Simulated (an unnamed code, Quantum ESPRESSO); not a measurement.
# BaThO3 (Pm-3m): modes at Γ and the response to a field, part 2 of 4

Aim: the zone-centre modes of BaThO3 (Pm-3m).

Quantum ESPRESSO 7.5; DFT PBE, scalar-relativistic, plane waves, PseudoDojo norm-conserving pseudopotentials, with own norm-conserving files from At on.

So far. Step 4 (Linear response at Γ): The acoustic modes at Γ come out as far as 17.6 cm⁻¹ from zero, where they should vanish, a sizeable error of basis and grid; the Born charges miss their sum rule by 0.019 e, which is good. The lowest optical mode is imaginary, 116i cm⁻¹, an instability at this level and on this k mesh.

The database entry behind the starting cell is an old determination (1934), so it need not match the best structure at ambient conditions.

## Step 5: Modes with the sum rule

A rigid shift of the crystal must cost nothing, but grids and finite bases break this; the acoustic sum rule is imposed before the matrix is diagonalised again. With Born charges the intensities follow; a static dielectric tensor has no meaning with imaginary modes.

Contents of dynmat.in:

```
&input
   fildyn = 'g.dyn'
   asr = 'simple'
   fileig = 'dynmat.eig'
   lperm = .true.
/
```

Run with:

```console
dynmat.x -in dynmat.in > dynmat.out
```

The log of the run:

```text
[banner, memory and clock lines left out]
Program DYNMAT v.7.5

     Reading Dynamical Matrix from file g.dyn
     ...Force constants read
     ...epsilon and Z* read
     A direction for q was not specified:TO-LO splitting will be absent

     Polarizability (A^3 units)
     multiply by 0.472663 for Clausius-Mossotti correction
        23.948697    0.000000    0.000000
         0.000000   23.948697    0.000000
         0.000000    0.000000   23.948697

     IR activities are in (D/A)^2/amu units

# mode   [cm-1]    [THz]      IR
    1   -124.25   -3.7249   10.2097
    2   -124.25   -3.7249   10.2097
    3   -124.25   -3.7249   10.2097
    4   -114.55   -3.4340    0.0000
    5   -114.55   -3.4340    0.0000
    6   -114.55   -3.4340    0.0000
    7     -0.00   -0.0000    0.0000
    8     -0.00   -0.0000    0.0000
    9      0.00    0.0000    0.0000
   10    118.30    3.5466    0.6389
   11    118.30    3.5466    0.6389
   12    118.30    3.5466    0.6389
   13    542.92   16.2763   31.2065
   14    542.92   16.2763   31.2065
   15    542.92   16.2763   31.2065

Electronic dielectric permittivity tensor (relative, adimensional)
         4.347015    0.000000    0.000000
         0.000000    4.347015    0.000000
         0.000000    0.000000    4.347015

 ... with zone-center polar mode contributions
         7.941172    0.000000   -0.000000
         0.000000    7.941172   -0.000000
        -0.000000   -0.000000    7.941172

[end of the log left out, with the tail of the file of modes that dynmat.x writes under the same name]
```

Read from the output:

* highest optical zone-centre mode (no LO-TO term): 542.9 cm⁻¹
* lowest optical zone-centre mode: -124.2 cm⁻¹

Unit eigenvectors of the mass-weighted matrix after the sum rule; no LO-TO term. The modes at Γ (shares of kinetic energy by element, %) (negative means imaginary):

```
mode  frequency (cm⁻¹)  Ba %  Th %  O %
   1            -124.2    25     0   75
   2            -124.2    25     0   75
   3            -124.2    25     0   75
   4            -114.6     0     0  100
   5            -114.6     0     0  100
   6            -114.6     0     0  100
   7               0.0    33    56   11
   8               0.0    33    56   12
   9               0.0    33    56   12
  10             118.3    42    39   18
  11             118.3    42    39   18
  12             118.3    42    39   18
  13             542.9     0     5   95
  14             542.9     0     5   95
  15             542.9     0     5   95
```

Displacements in mode 3 (-124.2 cm⁻¹), the largest set to 1:
```
Ba1 -0.07 -0.02 -0.28
Th2  0.00  0.00  0.02
O3   0.24  0.08  0.11
O4   0.03  0.08  1.00
O5   0.24  0.01  1.00
```

Displacements in mode 5 (-114.6 cm⁻¹), the largest set to 1:
```
Ba1  0.00  0.00  0.00
Th2  0.00  0.00  0.00
O3   0.00  0.00  0.00
O4   0.00  0.00  1.00
O5   0.00  0.00 -1.00
```

Degenerate modes summed, no LO-TO term; imaginary modes left out. Lines of the infrared spectrum (strongest = 100):

```
position (cm⁻¹)  lines merged  IR intensity, relative
            118             3                     2.0
            543             3                     100
```

The rule also moves an optical mode by 12.1 cm⁻¹.

## Step 6: A frozen mode

The atoms are moved along one mode, by 0.015 Å at most in any Cartesian component, and the restoring forces give its frequency without the response code: a check of the response kernel of this functional.

Contents of frozen.in:

```
&control
   calculation = 'scf'
   prefix = 'x'
   outdir = './tmp'
   pseudo_dir = './pseudo'
   tprnfor = .true.
/
&system
   ibrav = 1
   celldm(1) = 8.46597304
   nat = 5
   ntyp = 3
   ecutwfc = 84.0
   occupations = 'fixed'
   nbnd = 27
/
&electrons
   conv_thr = 1.0d-11
   mixing_beta = 0.7
   electron_maxstep = 100
/
ATOMIC_SPECIES
 Ba    137.3270  Ba.upf
 Th    232.0377  Th.upf
 O      15.9990  O.upf
ATOMIC_POSITIONS crystal
 Ba    -0.000002135  -0.000015186   0.000000000
 Th     0.499971889   0.499801766   0.500000000
 O      0.499975670   0.499827949   0.000000000
 O      0.000475138   0.499827949   0.500000000
 O      0.499975670   0.003348214   0.500000000
K_POINTS automatic
 4 4 4 0 0 0
```

Run with:

```console
OMP_NUM_THREADS=1 mpirun -n 4 pw.x -nk 4 -in frozen.in > frozen.out
```

The log of the run:

```text
[banners, grids, parts of the stress and lines that vanish by symmetry left out]
[banner, memory and clock lines left out]
Program PWSCF v.7.5

     G-vector sticks info

     bravais-lattice index     =            1
     lattice parameter (alat)  =       8.4660  a.u.
     unit-cell volume          =     606.7791 (a.u.)^3
     number of atoms/cell      =            5
     number of atomic types    =            3
     number of electrons       =        50.00
     number of Kohn-Sham states=           27
     kinetic-energy cutoff     =      84.0000  Ry
     charge density cutoff     =     336.0000  Ry
     scf convergence threshold =      1.0E-11
     mixing beta               =       0.7000
     number of iterations used =            8  plain     mixing
     Exchange-correlation= PBE
                           (   1   4   3   4   0   0   0)

     celldm(1)=   8.465973  celldm(2)=   0.000000  celldm(3)=   0.000000
     celldm(4)=   0.000000  celldm(5)=   0.000000  celldm(6)=   0.000000

     crystal axes: (cart. coord. in units of alat)
               a(1) = (   1.000000   0.000000   0.000000 )
               a(2) = (   0.000000   1.000000   0.000000 )
               a(3) = (   0.000000   0.000000   1.000000 )

     reciprocal axes: (cart. coord. in units 2 pi/alat)
               b(1) = (  1.000000  0.000000  0.000000 )
               b(2) = (  0.000000  1.000000  0.000000 )
               b(3) = (  0.000000  0.000000  1.000000 )

     PseudoPot. # 1 for Ba read from file:
     ./pseudo/Ba.upf
     Pseudo is Norm-conserving + core correction, Zval = 10.0
     Using radial grid of 1958 points,  6 beta functions with:
                l(1) =   0
                l(2) =   0
                l(3) =   1
                l(4) =   1
                l(5) =   2
                l(6) =   2

     PseudoPot. # 2 for Th read from file:
     ./pseudo/Th.upf
     Pseudo is Norm-conserving + core correction, Zval = 22.0
     Using radial grid of 1608 points,  8 beta functions with:
                l(1) =   0
                l(2) =   0
                l(3) =   1
                l(4) =   1
                l(5) =   2
                l(6) =   2
                l(7) =   3
                l(8) =   3

     PseudoPot. # 3 for O  read from file:
     ./pseudo/O.upf
     Pseudo is Norm-conserving + core correction, Zval =  6.0
     Using radial grid of  936 points,  5 beta functions with:
                l(1) =   0
                l(2) =   0
                l(3) =   1
                l(4) =   1
                l(5) =   2

     atomic species   valence    mass     pseudopotential
     Ba               10.00   137.32700     Ba( 1.00)
     Th               22.00   232.03770     Th( 1.00)
     O                 6.00    15.99900     O ( 1.00)

      2 Sym. Ops. (no inversion) found

   Cartesian axes

     site n.     atom                  positions (alat units)
         1        Ba     tau(   1) = (  -0.0000021  -0.0000152   0.0000000  )
         2        Th     tau(   2) = (   0.4999719   0.4998018   0.5000000  )
         3        O      tau(   3) = (   0.4999757   0.4998279   0.0000000  )
         4        O      tau(   4) = (   0.0004751   0.4998279   0.5000000  )
         5        O      tau(   5) = (   0.4999757   0.0033482   0.5000000  )

     number of k points=    30
                       cart. coord. in units 2pi/alat
        k(    1) = (   0.0000000   0.0000000   0.0000000), wk =   0.0312500
        k(    2) = (   0.0000000   0.0000000   0.2500000), wk =   0.0625000
        k(    3) = (   0.0000000   0.0000000  -0.5000000), wk =   0.0312500
        [... further k-points left out ...]

     Dense  grid:    63077 G-vectors     FFT dimensions: (  50,  50,  50)

     Initial potential from superposition of free atoms

     starting charge      49.9777, renormalised to      50.0000
     Starting wfcs are   39 randomized atomic wfcs

     Self-consistent Calculation

     iteration #  1     ecut=    84.00 Ry     beta= 0.70
     Davidson diagonalization with overlap
     ethr =  1.00E-02,  avg # of iterations =  2.5

     total energy              =    -502.18297835 Ry
     estimated scf accuracy    <       1.69457187 Ry

     iteration #  2     ecut=    84.00 Ry     beta= 0.70
     Davidson diagonalization with overlap
     ethr =  3.39E-03,  avg # of iterations =  4.7

     total energy              =    -502.38443098 Ry
     estimated scf accuracy    <       3.62277678 Ry

     iteration #  3     ecut=    84.00 Ry     beta= 0.70
     Davidson diagonalization with overlap
     ethr =  3.39E-03,  avg # of iterations =  4.3

     total energy              =    -503.02698711 Ry
     estimated scf accuracy    <       0.01038290 Ry

     iteration #  4     ecut=    84.00 Ry     beta= 0.70
     Davidson diagonalization with overlap
     c_bands:  1 eigenvalues not converged
     c_bands:  1 eigenvalues not converged
     ethr =  2.08E-05,  avg # of iterations = 15.3

     total energy              =    -503.04151522 Ry
     estimated scf accuracy    <       0.03835541 Ry

     iteration #  5     ecut=    84.00 Ry     beta= 0.70
     Davidson diagonalization with overlap
     ethr =  2.08E-05,  avg # of iterations =  7.0

     total energy              =    -503.04259294 Ry
     estimated scf accuracy    <       0.00513698 Ry

     iteration #  6     ecut=    84.00 Ry     beta= 0.70
     Davidson diagonalization with overlap
     ethr =  1.03E-05,  avg # of iterations =  6.4

     total energy              =    -503.04495480 Ry
     estimated scf accuracy    <       0.00300388 Ry

     iteration #  7     ecut=    84.00 Ry     beta= 0.70
     Davidson diagonalization with overlap
     ethr =  6.01E-06,  avg # of iterations =  3.0

     total energy              =    -503.04422173 Ry
     estimated scf accuracy    <       0.00173107 Ry

     iteration #  8     ecut=    84.00 Ry     beta= 0.70
     Davidson diagonalization with overlap
     c_bands:  1 eigenvalues not converged
     ethr =  3.46E-06,  avg # of iterations =  5.5

     total energy              =    -503.04470208 Ry
     estimated scf accuracy    <       0.00006886 Ry

     iteration #  9     ecut=    84.00 Ry     beta= 0.70
     Davidson diagonalization with overlap
     ethr =  1.38E-07,  avg # of iterations =  5.9

     total energy              =    -503.04472226 Ry
     estimated scf accuracy    <       0.00002906 Ry

     iteration # 10     ecut=    84.00 Ry     beta= 0.70
     Davidson diagonalization with overlap
     ethr =  5.81E-08,  avg # of iterations =  3.5

     total energy              =    -503.04472496 Ry
     estimated scf accuracy    <       0.00000260 Ry

     iteration # 11     ecut=    84.00 Ry     beta= 0.70
     Davidson diagonalization with overlap
     ethr =  5.21E-09,  avg # of iterations =  6.1

     total energy              =    -503.04472663 Ry
     estimated scf accuracy    <       0.00000072 Ry

     iteration # 12     ecut=    84.00 Ry     beta= 0.70
     Davidson diagonalization with overlap
     ethr =  1.43E-09,  avg # of iterations =  2.8

     total energy              =    -503.04472659 Ry
     estimated scf accuracy    <       0.00000028 Ry

     iteration # 13     ecut=    84.00 Ry     beta= 0.70
     Davidson diagonalization with overlap
     ethr =  5.65E-10,  avg # of iterations =  4.2

     total energy              =    -503.04472662 Ry
     estimated scf accuracy    <       0.00000005 Ry

     iteration # 14     ecut=    84.00 Ry     beta= 0.70
     Davidson diagonalization with overlap
     ethr =  1.02E-10,  avg # of iterations =  4.8

     total energy              =    -503.04472662 Ry
     estimated scf accuracy    <          8.9E-09 Ry

     iteration # 15     ecut=    84.00 Ry     beta= 0.70
     Davidson diagonalization with overlap
     ethr =  1.78E-11,  avg # of iterations =  5.6

     total energy              =    -503.04472663 Ry
     estimated scf accuracy    <          5.7E-10 Ry

     iteration # 16     ecut=    84.00 Ry     beta= 0.70
     Davidson diagonalization with overlap
     ethr =  1.13E-12,  avg # of iterations =  6.0

     total energy              =    -503.04472663 Ry
     estimated scf accuracy    <          2.4E-11 Ry

     iteration # 17     ecut=    84.00 Ry     beta= 0.70
     Davidson diagonalization with overlap
     ethr =  1.00E-13,  avg # of iterations =  5.4

     End of self-consistent calculation

          k = 0.0000 0.0000 0.0000 (  7881 PWs)   bands (ev):

   -68.4148 -68.4147 -68.3768 -68.3768 -68.3767 -24.5709 -15.8041  -5.2872
    -5.2814  -5.0354  -3.5622  -3.5621  -3.5556  -0.8129  -0.8128  -0.8127
     9.3462   9.3462   9.3471   9.3995   9.3995   9.3998  11.5304  11.5307
    11.5307  14.7321  15.0125

          k = 0.0000 0.0000 0.2500 (  7869 PWs)   bands (ev):

   -68.4148 -68.4147 -68.3768 -68.3768 -68.3767 -24.5620 -15.7981  -6.4202
    -5.2796  -5.1832  -3.5216  -3.5155  -1.6337  -0.8361  -0.8360  -0.7294
     8.8990   9.0715   9.1397   9.1423   9.2521   9.2532  10.0959  11.4064
    11.4067  15.1745  15.2931

     [... levels at further k-points left out ...]

     highest occupied, lowest unoccupied level (ev):    11.5307   14.7321

!    total energy              =    -503.04472663 Ry
     estimated scf accuracy    <          2.0E-12 Ry

     The total energy is the sum of the following terms:
     one-electron contribution =    -240.60811592 Ry
     hartree contribution      =     134.75214926 Ry
     xc contribution           =     -74.99192549 Ry
     ewald contribution        =    -322.19683448 Ry

     convergence has been achieved in  17 iterations

     Forces acting on atoms (cartesian axes, Ry/au):

     atom    1 type  1   force =     0.00005767    0.00040402    0.00000000
     atom    2 type  2   force =     0.00123495    0.00870574    0.00000000
     atom    3 type  3   force =     0.00007629    0.00053494    0.00000000
     atom    4 type  3   force =    -0.00144522    0.00053498    0.00000000
     atom    5 type  3   force =     0.00007630   -0.01017968    0.00000000

     Total force =     0.013557     Total SCF correction =     0.000001

     XML data file, charge density, pseudopotentials, collected wavefunctions
```

This step gave:

```yaml
gap_on_the_k_mesh: 3.201 eV
frequency_from_the_forces: 544.6 cm⁻¹
frequency_from_linear_response: 542.9 cm⁻¹
```

The forces give 544.6 cm⁻¹ against 542.9 cm⁻¹ from linear response after the sum rule and 544.9 cm⁻¹ before it; forces and raw response share the error of the grid, so this doesn't settle which value is nearer the converged one.

(Continued in part 3 of 4.)

[Host names and launcher messages were left out of these logs when they were recorded.]

[Logs are printed without paths, hosts, clocks, repeated set-up lines and the standing remarks that a program may print on its own settings, such as how far it seeks lower states.]

[Hosts, paths, dates, database ids (printed as entryN), source tags and the programs' standing remarks are cut or masked in the printed files.]
